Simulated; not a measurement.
# Calculated records

### Angle-resolved view of bilayer T-CdCl2

The cell holds 6 atoms: 4 Cl and 2 Cd. Its edges and angles: a = 3.850 Å, b = 3.850 Å, c = 23.730 Å, α = 90.0°, β = 90.0°, γ = 120.0°. It derives from CdCl2. How the cell was made: sheets cut from a layered crystal; 2 sheets; fields of 0 to 0.4 V/Å follow.; then relaxed. Regions: L1, 1 atom (1 Cl); L2, 1 atom (1 Cd); L3, 1 atom (1 Cl); rest, 3 atoms (2 Cl and 1 Cd). Vacuum lies along c.

```xyz
6
Lattice="3.8500 0.0000 0.0000 -1.9250 3.3342 0.0000 0.0000 0.0000 23.7300" Properties=species:S:1:pos:R:3
Cl    0.0000    0.0000   16.0325
Cd    0.0000    2.2228   14.6264
Cl    1.9250    1.1114   13.2371
Cl    0.0000    2.2228   10.4929
Cd    1.9250    1.1114    9.1036
Cl    0.0000    0.0000    7.6975
```

- method: DFT, PBEsol, plane-wave PAW, default files, scalar-relativistic
- program: unnamed code
- settings of one run: cutoff 420 eV, 12×12×1 k-mesh, Fermi-Dirac occupations, smearing width 0.02 eV, photon energies (21.2, 150, 900, 1486.7, 9251.7) eV, gaussian fwhm 0.3 eV, lorentzian fwhm at zero 0.05 eV, sample temperature 77 K, light linear, analyser angle 30 deg from the beam (unpolarised) or the polarisation (linear), emission gaussian fwhm 0.3 eV, DOS method Gaussian, spectral half width 0.15 eV, supercell matrix ([1, 0, 0], [0, 1, 0], [0, 0, 1]), primitive lattice ([3.85, 0.0, 0.0], [-1.925, 3.334198, 0.0], [0.0, 0.0, 23.73]) Å, paw, PAW set soft 2
- cost: 7 runs, 2.3 min in all on 4 threads of Arm Neoverse V1, shared host (the runs of this entry)
- notes: Spin–orbit coupling is left out, which matters for the heavy atoms here. The affinity uses the Kohn–Sham gap, which is too small, so the true affinity is lower and the true ionisation potential usually higher.
- ionisation potential: 7.89 eV
- electron affinity (Kohn–Sham): 4.20 eV

The valence top of bilayer T-CdCl2 lies 7.89 eV below the vacuum and the lowest empty level 4.20 eV. The gap on the path is indirect, from a point between K and Γ to Γ.

[Logs are printed without paths, hosts, clocks, repeated set-up lines and the standing remarks that a program may print on its own settings, such as how far it seeks lower states.]

[Hosts, paths, dates, database ids (printed as entryN), source tags and the programs' standing remarks are cut or masked in the printed files.]

[Maps of the electrostatic potential energy from the program leave out the sawtooth potential of an applied field or a dipole correction, so their vacuum need not be flat; work functions include it.]
